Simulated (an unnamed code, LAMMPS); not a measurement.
## Glassy 68SiO2-14MgO-11ZnO-7BaO (mol %) (75 atoms): a reference run and its variants

Density of this cell: 2.53 g/cm³. The cell holds 75 atoms: 19 Si, 4 Mg, 3 Zn, 2 Ba and 47 O. Its edges and angles: a = 10.675 Å, b = 10.675 Å, c = 10.675 Å, α = 90.0°, β = 90.0°, γ = 90.0°. 75 atoms (19 Si, 4 Mg, 3 Zn, 2 Ba, 47 O) placed at random at 2.53 g/cm³, melted at 4000 K for 10 ps at fixed volume with the Morse and Coulomb pair potential with partial charges (Pedone, Malavasi, Menziani, Cormack and Segre, J. Phys. Chem. B 110, 11780 (2006)). Quenched from 4000 K to 300 K at 25 K/ps and fixed volume, held 5 ps, then minimised at fixed cell.

Geometry: as in the input.

Reference run: Kohn-Sham DFT, PBE, PAW (set soft_2), plane waves (unnamed code), cutoff 420 eV, Γ point, fermi-dirac smearing of 0.025 eV.

```
r.m.s. force component                           : 0.9278 eV/Å
pressure                                         : 0.9137 GPa
gap (highest filled to lowest empty level) : 2.184 eV
SCF cycles                                       : 10
time                                             : 3.6 min on 4 threads of Arm Neoverse V1, shared host
```

Variants, in no order:
A. k-mesh 2×2×2
B. cutoff 250 eV
C. functional BLYP
D. cutoff 300 eV

Q: Order the variants from the smallest to the largest r.m.s. change of the forces.

A, D, C, B.

```
           variant  Δ force, r.m.s. (meV/Å)  share of r.m.s. force (%)
   A. k-mesh 2×2×2                     4.04                      0.436
  D. cutoff 300 eV                     19.8                       2.14
C. functional BLYP                     37.8                       4.08
  B. cutoff 250 eV                      137                       14.8
```

[Logs are printed without paths, hosts, clocks, repeated set-up lines and the standing remarks that a program may print on its own settings, such as how far it seeks lower states.]

[Hosts, paths, dates, database ids (printed as entryN), source tags and the programs' standing remarks are cut or masked in the printed files.]
